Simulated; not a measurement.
## Charge state −1 of Lu_Al in Al2O3 (R-3c)

Wanted: the geometry of Lu_Al at charge −1 in Al2O3 (R-3c), and the states that it brings. We take a cell of 80 host atoms with 1 Al taken out and 1 Lu put in.

Method: plane-wave PAW DFT, PBEsol; relaxation and single points of a defect supercell at fixed charge in a uniform background.

## 1. Starting point

The cell holds 80 atoms: 31 Al, 1 Lu and 48 O. Cell: a = 10.278 Å, b = 10.278 Å, c = 10.278 Å, α = 55.3°, β = 55.3°, γ = 55.3°. It derives from Al2O3 (space group R-3c). Nearest the centre at fractional (0.426, 0.426, 0.426): Lu2 at 0.00 Å, O49 at 1.86 Å, O20 at 1.86 Å, O26 at 1.86 Å, O47 at 1.97 Å, O25 at 1.97 Å, O18 at 1.97 Å, Al1 at 2.66 Å. The cell carries charge −1.

As a file:

```xyz
80
Lattice="4.7733 2.7559 8.6752 -4.7733 2.7559 8.6752 0.0000 -5.5117 8.6752" Properties=species:S:1:pos:R:3 pbc="T T T"
Al    0.0000    0.0000    8.4317
Lu    0.0000    0.0000   11.0876
Al    0.0000    0.0000    1.9253
Al    0.0000    0.0000    4.5811
O     0.9268   -1.3779    5.4220
O     1.6567    0.1137    7.5908
O    -1.6567   -0.1137    5.4220
O     0.7299    1.4916    5.4220
O    -0.7299   -1.4916    7.5908
O    -0.9268    1.3779    7.5908
Al    0.0000   -2.7559   12.7694
Al    0.0000   -2.7559   15.4252
Al    0.0000   -2.7559    6.2629
Al    0.0000   -2.7559    8.9188
O     0.9268   -4.1338    9.7597
O     1.6567   -2.6422   11.9285
O    -1.6567   -2.8696    9.7597
O     0.7299   -1.2642    9.7597
O    -0.7299   -4.2475   11.9285
O    -0.9268   -1.3779   11.9285
Al   -2.3867    1.3779   12.7694
Al   -2.3867    1.3779   15.4252
Al   -2.3867    1.3779    6.2629
Al   -2.3867    1.3779    8.9188
O    -1.4598    0.0000    9.7597
O    -0.7299    1.4916   11.9285
O    -4.0434    1.2642    9.7597
O    -1.6567    2.8696    9.7597
O    -3.1166   -0.1137   11.9285
O    -3.3135    2.7559   11.9285
Al   -2.3867   -1.3779   17.1070
Al   -2.3867   -1.3779   19.7628
Al   -2.3867   -1.3779   10.6005
Al   -2.3867   -1.3779   13.2564
O    -1.4598   -2.7559   14.0973
O    -0.7299   -1.2642   16.2661
O    -4.0434   -1.4916   14.0973
O    -1.6567    0.1137   14.0973
O    -3.1166   -2.8696   16.2661
O    -3.3135    0.0000   16.2661
Al    2.3867    1.3779   12.7694
Al    2.3867    1.3779   15.4252
Al    2.3867    1.3779    6.2629
Al    2.3867    1.3779    8.9188
O     3.3135    0.0000    9.7597
O     4.0434    1.4916   11.9285
O     0.7299    1.2642    9.7597
O     3.1166    2.8696    9.7597
O     1.6567   -0.1137   11.9285
O     1.4598    2.7559   11.9285
Al    2.3867   -1.3779   17.1070
Al    2.3867   -1.3779   19.7628
Al    2.3867   -1.3779   10.6005
Al    2.3867   -1.3779   13.2564
O     3.3135   -2.7559   14.0973
O     4.0434   -1.2642   16.2661
O     0.7299   -1.4916   14.0973
O     3.1166    0.1137   14.0973
O     1.6567   -2.8696   16.2661
O     1.4598    0.0000   16.2661
Al    0.0000    2.7559   17.1070
Al    0.0000    2.7559   19.7628
Al    0.0000    2.7559   10.6005
Al    0.0000    2.7559   13.2564
O     0.9268    1.3779   14.0973
O     1.6567    2.8696   16.2661
O    -1.6567    2.6422   14.0973
O     0.7299    4.2475   14.0973
O    -0.7299    1.2642   16.2661
O    -0.9268    4.1338   16.2661
Al    0.0000    0.0000   21.4446
Al    0.0000    0.0000   24.1004
Al    0.0000    0.0000   14.9382
Al    0.0000    0.0000   17.5940
O     0.9268   -1.3779   18.4349
O     1.6567    0.1137   20.6037
O    -1.6567   -0.1137   18.4349
O     0.7299    1.4916   18.4349
O    -0.7299   -1.4916   20.6037
O    -0.9268    1.3779   20.6037
```

Screening for the image-charge correction: ε∞ = (3.29, 3.29, 3.26), ε0 = (9.66, 9.66, 11.75), from a response run on this crystal (DFPT, PBEsol) at that run's own cell.

The cell's shortest repeat is 9.5 Å.

Spin is on, and the cell's moment is fixed at 1 μB.

## 2. Relaxing the atoms, PBEsol

Each atom starts 0.05 Å or so off its site in a random direction: a symmetric start keeps its symmetry, and would miss off-centre moves and Jahn–Teller distortions. Forces are taken at one point at (¼, ¼, ¼). The cell holds 1 electron more than the neutral one, with a uniform background that keeps it neutral on the whole. The electron count is odd, so at least one spin is unpaired; this run locks the moment at 1 μB.

The input, qm1_M1.relax/input.yaml:

```yaml
crystal:
  lattice:
    - [2.38665266, 1.37793456, 4.33762254]
    - [-2.38665266, 1.37793456, 4.33762254]
    - [0.0, -2.75586912, 4.33762254]
  atoms:
    - { symbol: Al, position: [0.6479532, 0.6479532, 0.6479532] }
    - { symbol: Al, position: [0.8520468, 0.8520468, 0.8520468] }
    - { symbol: Al, position: [0.1479532, 0.1479532, 0.1479532] }
    - { symbol: Al, position: [0.3520468, 0.3520468, 0.3520468] }
    - { symbol: O, position: [0.44416831, 0.05583169, 0.75] }
    - { symbol: O, position: [0.94416831, 0.25, 0.55583169] }
    - { symbol: O, position: [0.05583169, 0.75, 0.44416831] }
    - { symbol: O, position: [0.75, 0.44416831, 0.05583169] }
    - { symbol: O, position: [0.25, 0.55583169, 0.94416831] }
    - { symbol: O, position: [0.55583169, 0.94416831, 0.25] }
  supercell: [2, 2, 2]
  defects: [{ substitution: { at: 1, symbol: Lu } }]
total_charge: -1
basis:
  ecutwfc: 420
  xc_grid: 2
hamiltonian:
  xc: pbesol
  pseudopotentials: { kind: paw, paw: { folder: soft_1 }, xc_functional: pbe }
kpoints:
  mp_grid: { grid: [1, 1, 1], shift: [0.25, 0.25, 0.25] }
magnetization:
  spin_polarized: true
  initial_magnetization: 1
  spin_locking: { lock_magnetization: hard }
scf:
  occupations: { method: fixed }
  max_iter: 60
output:
  forces: true
  charged_corrections: { epsilon: [3.29, 3.29, 3.26], static_epsilon: [9.66, 9.66, 11.75] }
relax:
  f_tol: 0.02
  max_steps: 80
  random_displacement: { amplitude: 0.05, seed: 566 }
checkpoint:
  write: "../qm1_M1.relax.run"
  compress: false
  write_wavefunctions: true
  write_every: 100000
```

Launch:

```sh
$ dft run input.yaml --threads 4 --pin off --max-ram 7536MiB --backend cpu --events-out ev --progress --plain --runs-dir out
```

Numbers of over 12 decimals in the logs are rounded to 6 here.

The log of the run:

```text
[... repeated set-up lines and file paths are left out, and long positions are rounded to six places ...]
Engine: dft, aarch64-unknown-linux-gnu
Pseudopotentials: kind: paw
Pseudopotential: Al, paw, valence charge 3, recommended cutoff 420 eV (normal), soft_1/Al.paw
Pseudopotential: Lu, paw, valence charge 25, recommended cutoff 420 eV (normal), soft_1/Lu.paw
Pseudopotential: O, paw, valence charge 6, recommended cutoff 420 eV (normal), soft_1/O.paw
Functional definition: PBEsol
  exchange = pbesol_x
  correlation = pbesol_c
Crystal: 80 atoms, lattice volume = 684.717 Å³
Basis set: ecut = 420 eV, 13355 PW (Γ), exchange–correlation on 144×144×144 points (8 copies of the dense FFT grid, shifted against one another)
Bands: 284, of which v1, the nominal top of the filled ones, is band 204 counted from 1 (203 counted from 0)
Symmetry: 1 space group operations
k-points: 1
Non-local potential: Al, projectors of the file, l = 0: 2, l = 1: 2, l = 2: 1
Non-local potential: Lu, projectors of the file, l = 0: 3, l = 1: 2, l = 2: 2, l = 3: 3
Non-local potential: O, projectors of the file, l = 0: 2, l = 1: 2, l = 2: 1
PAW form: soft (Blöchl's): semilocal exchange-correlation on the pseudo side does not see the compensation charge
PAW frozen core: Al, regenerated for the run's functional, and the local potential with it (the file was generated under x = pbe(κ = 0.804, μ = 0.219515), c = pbe(β = 0.066725))
PAW frozen core: Lu, regenerated for the run's functional, and the local potential with it (the file was generated under x = pbe(κ = 0.804, μ = 0.219515), c = pbe(β = 0.066725))
PAW frozen core: O, regenerated for the run's functional, and the local potential with it (the file was generated under x = pbe(κ = 0.804, μ = 0.219515), c = pbe(β = 0.066725))
PAW one-centre angular grid: Al, 110 points (default); XC on 64 Gauss nodes
PAW one-centre angular grid: Lu, 590 points (default); XC on 64 Gauss nodes
PAW one-centre angular grid: O, 110 points (default); XC on 64 Gauss nodes
Initial density: superposition of atomic densities (chi_scale 0.1, normalization cell, long waves kept (reshape's long-wave potential 0.63 eV rms))
Starting moments: Σ|m| = 1 μB on 80 of 80 sites
Initial wavefunctions: pseudopotential atomic-orbital guess
Functional: x = pbesol(κ = 0.804, μ = 0.123457), c = pbesol(β = 0.046)
SCF iter   1: F=—  HF=-57955.267919 eV  |F-HF|=—  |Δ(HF+E_count)|=         —  Δρ=7.47e-2 (↑7.47e-2 ↓7.29e-2)  dr2=4.16e2  dr2_m=5.54e-2  M=1.000 μB ∫|m|=1.007 μB  β_m=0.30  ethr=3.10e-3  ⟨swp⟩=4.0  Hψ=2122  notcnv=0  defer=156
preconditioner: auto → Resta (q_TF=auto, 2.502 Å⁻¹)  ε∞=3.4  [insulator: Δε(μ)=0.018 eV  Ē_g=18.262 eV  n_scr=174 (ndim 8)  ℏωp=28.3 eV  f_vac=0.000  ε∞_Penn≈3.4]
spin=Collinear: Resta preconditioning applied to the charge; magnetization (m = ρ↑ − ρ↓) channel mixes plain (no charge-response kernel on spin).
SCF iter   2: F=—  HF=-57910.112616 eV  |F-HF|=—  |Δ(HF+E_count)|=    4.52e1  Δρ=3.39e-2 (↑3.28e-2 ↓3.39e-2)  dr2=3.24e1  dr2_m=6.79e-3  M=1.000 μB ∫|m|=1.003 μB  β_m=0.33  ethr=3.10e-3  ⟨swp⟩=4.0  Hψ=1199  notcnv=0  defer=154
SCF iter   3: F=—  HF=-57901.128127 eV  |F-HF|=—  |Δ(HF+E_count)|=    8.98e0  Δρ=1.94e-2 (↑1.86e-2 ↓1.94e-2)  dr2=9.08e0  dr2_m=3.04e-3  M=1.000 μB ∫|m|=1.006 μB  β_m=0.39  ethr=3.10e-3  ⟨swp⟩=3.0  Hψ=1134  notcnv=0  defer=153
SCF iter   4: F=—  HF=-57899.032950 eV  |F-HF|=—  |Δ(HF+E_count)|=    2.10e0  Δρ=1.05e-2 (↑1.03e-2 ↓1.05e-2)  dr2=1.71e0  dr2_m=7.65e-4  M=1.000 μB ∫|m|=1.012 μB  β_m=0.50  ethr=2.23e-3  ⟨swp⟩=2.5  Hψ=1004  notcnv=0  defer=156
SCF iter   5: F=—  HF=-57898.897791 eV  |F-HF|=—  |Δ(HF+E_count)|=   1.35e-1  Δρ=3.51e-3 (↑3.43e-3 ↓3.51e-3)  dr2=2.15e-1  dr2_m=1.30e-4  M=1.000 μB ∫|m|=1.019 μB  β_m=0.53  ethr=4.20e-4  ⟨swp⟩=3.5  Hψ=921  notcnv=0  defer=157
SCF iter   6: F=—  HF=-57898.920849 eV  |F-HF|=—  |Δ(HF+E_count)|=   2.31e-2  Δρ=2.02e-3 (↑2.02e-3 ↓2.00e-3)  dr2=7.34e-2  dr2_m=2.43e-5  M=1.000 μB ∫|m|=1.021 μB  β_m=0.77  ethr=5.29e-5  ⟨swp⟩=4.5  Hψ=934  notcnv=0  defer=157
SCF iter   7: F=—  HF=-57898.902766 eV  |F-HF|=—  |Δ(HF+E_count)|=   1.81e-2  Δρ=5.64e-4 (↑5.64e-4 ↓5.42e-4)  dr2=5.75e-3  dr2_m=5.56e-6  M=1.000 μB ∫|m|=1.021 μB  β_m=0.67  ethr=1.80e-5  ⟨swp⟩=3.0  Hψ=997  notcnv=0  defer=157
SCF iter   8: F=—  HF=-57898.903295 eV  |F-HF|=—  |Δ(HF+E_count)|=   5.29e-4  Δρ=1.92e-4 (↑1.92e-4 ↓1.82e-4)  dr2=1.40e-3  dr2_m=1.91e-6  M=1.000 μB ∫|m|=1.021 μB  β_m=0.84  ethr=1.41e-6  ⟨swp⟩=2.0  Hψ=740  notcnv=0  defer=157
SCF iter   9: F=—  HF=-57898.903527 eV  |F-HF|=—  |Δ(HF+E_count)|=   2.32e-4  Δρ=1.05e-4 (↑1.05e-4 ↓1.04e-4)  dr2=6.12e-4  dr2_m=4.79e-7  M=1.000 μB ∫|m|=1.021 μB  β_m=0.84  ethr=3.44e-7  ⟨swp⟩=2.5  Hψ=826  notcnv=0  defer=157
SCF iter  10: F=—  HF=-57898.903343 eV  |F-HF|=—  |Δ(HF+E_count)|=   1.84e-4  Δρ=3.03e-5 (↑3.03e-5 ↓2.59e-5)  dr2=1.87e-5  dr2_m=1.27e-7  M=1.000 μB ∫|m|=1.021 μB  β_m=0.92  ethr=1.50e-7  ⟨swp⟩=2.5  Hψ=826  notcnv=0  defer=157
SCF iter  11: F=-57898.903343 eV  HF=-57898.903349 eV  |F-HF|=5.95e-6  |Δ(HF+E_count)|=   5.93e-6  Δρ=2.02e-5 (↑2.02e-5 ↓2.00e-5)  dr2=7.34e-6  dr2_m=4.65e-9  M=1.000 μB ∫|m|=1.021 μB  ethr=2.46e-9  ⟨swp⟩=4.5  Hψ=1798  notcnv=0
SCF 1 converged in 11 iterations: F = -57898.903343 eV  dr2 = 7.34e-6
  greatest PAW one-centre occupation: 1.003 electrons in one spin orbital (limit 2), on the Lu atom at site 1 (counted from 0), in its partial waves of l = 1
relax step   1: F+E_penalty+E_count = -57898.90334259 eV  Δ(F+E_penalty+E_count) = +0.000e0 eV  max|allowed force component| = 5.475e0 eV/Å  Δτ_max = 0.0000 Å  (11 SCF iters, dr2 threshold 1.00e-5 eV, accepted)
[... the SCF cycles and remarks between the steps are left out from here to the last step ...]
relax step   2: F+E_penalty+E_count = -57902.48940319 eV  Δ(F+E_penalty+E_count) = -3.586e0 eV  max|allowed force component| = 1.287e0 eV/Å  Δτ_max = 0.1610 Å  (7 SCF iters, dr2 threshold 1.00e-4 eV, accepted)
relax step   3: F+E_penalty+E_count = -57903.49240478 eV  Δ(F+E_penalty+E_count) = -1.003e0 eV  max|allowed force component| = 2.472e-1 eV/Å  Δτ_max = 0.1698 Å  (7 SCF iters, dr2 threshold 1.00e-4 eV, accepted)
relax step   4: F+E_penalty+E_count = -57903.52040106 eV  Δ(F+E_penalty+E_count) = -2.800e-2 eV  max|allowed force component| = 8.524e-2 eV/Å  Δτ_max = 0.0175 Å  (6 SCF iters, dr2 threshold 3.82e-6 eV, accepted)
relax step   5: F+E_penalty+E_count = -57903.52371698 eV  Δ(F+E_penalty+E_count) = -3.316e-3 eV  max|allowed force component| = 3.328e-3 eV/Å  Δτ_max = 0.0050 Å  (6 SCF iters, dr2 threshold 4.54e-7 eV, accepted)
iter 1 solved again at ethr=2.37e-11 eV; its pass at ethr=3.10e-3 eV (dr2=9.66e-8 eV) is discarded
SCF iter   1: F=—  HF=-57903.523717 eV  |F-HF|=—  |Δ(HF+E_count)|=         —  Δρ=2.32e-6 (↑2.32e-6 ↓2.31e-6)  dr2=9.66e-8  dr2_m=1.45e-10  M=1.000 μB ∫|m|=1.024 μB  β_m=0.30  ethr=2.37e-11  ⟨swp⟩=2.0  Hψ=1294  notcnv=0  defer=152
SCF iter   2: F=-57903.523717 eV  HF=-57903.523717 eV  |F-HF|=4.82e-9  |Δ(HF+E_count)|=   3.68e-8  Δρ=1.39e-6 (↑1.37e-6 ↓1.39e-6)  dr2=3.59e-8  dr2_m=8.54e-11  M=1.000 μB ∫|m|=1.024 μB  ethr=2.37e-11  ⟨swp⟩=2.0  Hψ=1807  notcnv=0
SCF 6 converged in 2 iterations: F = -57903.523717 eV  dr2 = 3.59e-8
relax step   6: F+E_penalty+E_count = -57903.52371708 eV  Δ(F+E_penalty+E_count) = -1.062e-7 eV  max|allowed force component| = 3.334e-3 eV/Å  Δτ_max = 0.0000 Å  (2 SCF iters, accepted)
NSCF: frozen V_eff on 1 k-points
the band table was solved once a step of the walk had ended and its energy, with any forces and stress, was formed, with the checks that follow a solve (2806 applications of the Hamiltonian). They found nothing against the state; [...]
SCF converged after 2 iterations
Magnetization: 1.0000 μB (204.0000 up, 203.0000 down)
Absolute magnetization: 1.0231 μB (∫|ρ↑−ρ↓|, with the PAW one-centre terms)
Spin contamination: 0.0002 ħ² per cell (⟨S²⟩ above its minimum at these occupations)
Per-site moments (μB) at R_I (Å): [(0.00337277, 0.770785), (0.00751635, 0.838901), (0.00337855, 0.767407), [... 77 left out ...]
Free energy (F): -57903.523717 eV
Harris-Foulkes:  -57903.523717 eV  (|F-HF|=4.82e-9)
Internal energy: -57903.523717 eV  (E = F + TS)
E sigma→0 (E₀):  -57903.523717 eV
Fermi energy:    14.236160 (↑ 14.236160, ↓ 8.219276) eV
--- Per-component energies (eV) ---
  E_band       = 553.831123
  E_kinetic    = 9534.201128
  E_local      = -24647.886880  (includes V_loc(G=0)·N_el)
  E_nonlocal   = 3512.865619
  E_hartree    = 9887.197864
  E_xc         = -4869.469289
  E_vxc        = -5663.789173  (∫ρ·V_xc dr)
  E_paw        = -29029.025565  (= ΣΔE_a)
  E_vpaw       = -1955.992586  (= ΣTr[D̂ρ^β])
  E_aug_tail   = 0.037985  (compensation charges beyond the density's cutoff)
  E_ewald      = -22294.923594
  E_core_change = 3.479015  (= ΣΔE_core)
  E_smearing   = -0.000000  (= −TS)
  E_closure    = 0.000000  (closes the sum)
  E_deformation_potential = -19.056328  (in the stress; not in F)
  Σ components = -57903.523717   (vs F -57903.523717, Δ=0.00e0)
--- Forces (eV/Å), atoms counted from 1 ---
  atom   1  Al     0.00038262     0.00007461    -0.00152095
  atom   2  Lu     0.00033988     0.00026986     0.00074254
  [... 15 atoms left out ...]
  atom  18  O      0.00102164     0.00180641    -0.00072797
  [... 1 atom left out ...]
  atom  20  O     -0.00086832    -0.00163351    -0.00226810
  [... 4 atoms left out ...]
  atom  25  O      0.00090191    -0.00049222     0.00056555
  atom  26  O      0.00010037     0.00088768    -0.00333060
  [... 20 atoms left out ...]
  atom  47  O     -0.00184433     0.00004689     0.00070168
  [... 1 atom left out ...]
  atom  49  O      0.00204789    -0.00009942    -0.00156132
  [... 3 atoms left out ...]
  atom  53  Al     0.00100671     0.00049797     0.00051701
  [... 9 atoms left out ...]
  atom  63  Al     0.00143121     0.00020771     0.00023754
  [... 17 atoms left out ...]
  max |Σ_I F_I| component: 3.93e-4 eV/Å
--- Charged-cell corrections in eV (Makov–Payne, q = -1.000 e, ε = [9.660, 9.660, 11.750]) ---
  F (periodic)     = -57903.523717  (uncorrected; the corrections below are reported, never added to it)
  E_corr1          = +0.228800  (monopole, q²α_M/2ε̄L, of the cell on which ε is isotropic)
  F Makov-Payne    = -57903.294917  (F + E_corr1; no measured alignment; for a localised charge, not one spread in a band: unchecked)
  no potential alignment in this run, which stands beside a crystal: run the host's input off dft write-host-input, and read the two finished runs by dft place-levels (neither reads a slab, a wire or a sheet, whose cell leaves a vacuum)
--- Band table (eV) ---
  k-point 0 ↑: bands = ["-44.2028", "-15.5915", "-15.5915", "-15.3852", [... 276 left out ...] "20.8361", "20.8823", "21.0224", "21.0409"]
  k-point 0 ↓: bands = ["-44.1936", "-15.5831", "-15.5830", "-15.3540", [... 276 left out ...] "20.8795", "20.9199", "21.0587", "21.0882"]
--- Relaxed structure (6 steps of the walk, 6 accepted, 0 SCFs on fresh bases) ---
  F+E_penalty+E_count = -57903.52371708 eV   max|allowed force component| = 3.334e-3 eV/Å
  atoms:
    - { symbol: Al, position: [0.325536, 0.324024, 0.325427] }
    - { symbol: Lu, position: [0.435914, 0.434417, 0.435808] }
    [... 15 atoms left out ...]
    - { symbol: O, position: [0.378974, 0.208908, 0.529746] }
    [... 1 atom left out ...]
    - { symbol: O, position: [0.250747, 0.471547, 0.655602] }
    [... 4 atoms left out ...]
    - { symbol: O, position: [0.210411, 0.528327, 0.378870] }
    - { symbol: O, position: [0.473084, 0.654194, 0.250623] }
    [... 20 atoms left out ...]
    - { symbol: O, position: [0.529848, 0.377463, 0.210303] }
    [... 1 atom left out ...]
    - { symbol: O, position: [0.655692, 0.249231, 0.472969] }
    [... 3 atoms left out ...]
    - { symbol: Al, position: [0.578958, 0.064346, 0.575105] }
    [... 9 atoms left out ...]
    - { symbol: Al, position: [0.575221, 0.577452, 0.065744] }
    [... 17 atoms left out ...]
```

Run time: 1.7 min. Hardware: 4 threads of Arm Neoverse V2, shared host; peak memory 2.4 GiB; 6.5 min of CPU time.

Step by step:

```
step  energy less that of the first step (eV)  largest force component (eV/Å)
   1                                   0.0000                          5.4748
   2                                  -3.5861                          1.2867
   3                                  -4.5891                          0.2472
   4                                  -4.6171                          0.0852
   5                                  -4.6204                          0.0033
   6                                  -4.6204                          0.0033
```

The atoms that moved most (Å, from the sites as typed, ahead of the random displacement, the mean shift of all atoms taken out):

```
atom      dx      dy      dz  length
 O26  -0.142   0.237   0.028   0.278
 O20  -0.134  -0.241   0.028   0.278
 O49   0.276   0.004   0.028   0.278
 Lu2   0.000   0.000   0.246   0.246
 O25  -0.065  -0.049  -0.062   0.102
 O47  -0.010   0.081  -0.062   0.102
 O18   0.075  -0.032  -0.061   0.102
Al11   0.005  -0.065   0.029   0.072
```

The largest force component ends at 0.0033 eV/Å, within the tolerance of 0.02 eV/Å. The energy fell by 4.62 eV, counted from the randomly displaced start.

Neighbours of Lu2 at the end:

```
atom  distance (Å)
 O20         2.034
 O49         2.034
 O26         2.034
 O18         2.236
 O25         2.237
 O47         2.237
 Al1         2.873
Al33         2.919
Al63         2.919
Al53         2.919
```

(Part 1 of 2 ends here.)

[Logs are printed without paths, hosts, clocks, repeated set-up lines and the standing remarks that a program may print on its own settings, such as how far it seeks lower states.]

[Hosts, paths, dates, database ids (printed as entryN), source tags and the programs' standing remarks are cut or masked in the printed files.]

[A defect's name tells the site on which it was built; relaxed atoms can leave that site.]

[For some hosts the program warned that the k-mesh of the response run may be too coarse for force constants and the static dielectric constant; such warnings are not shown here.]
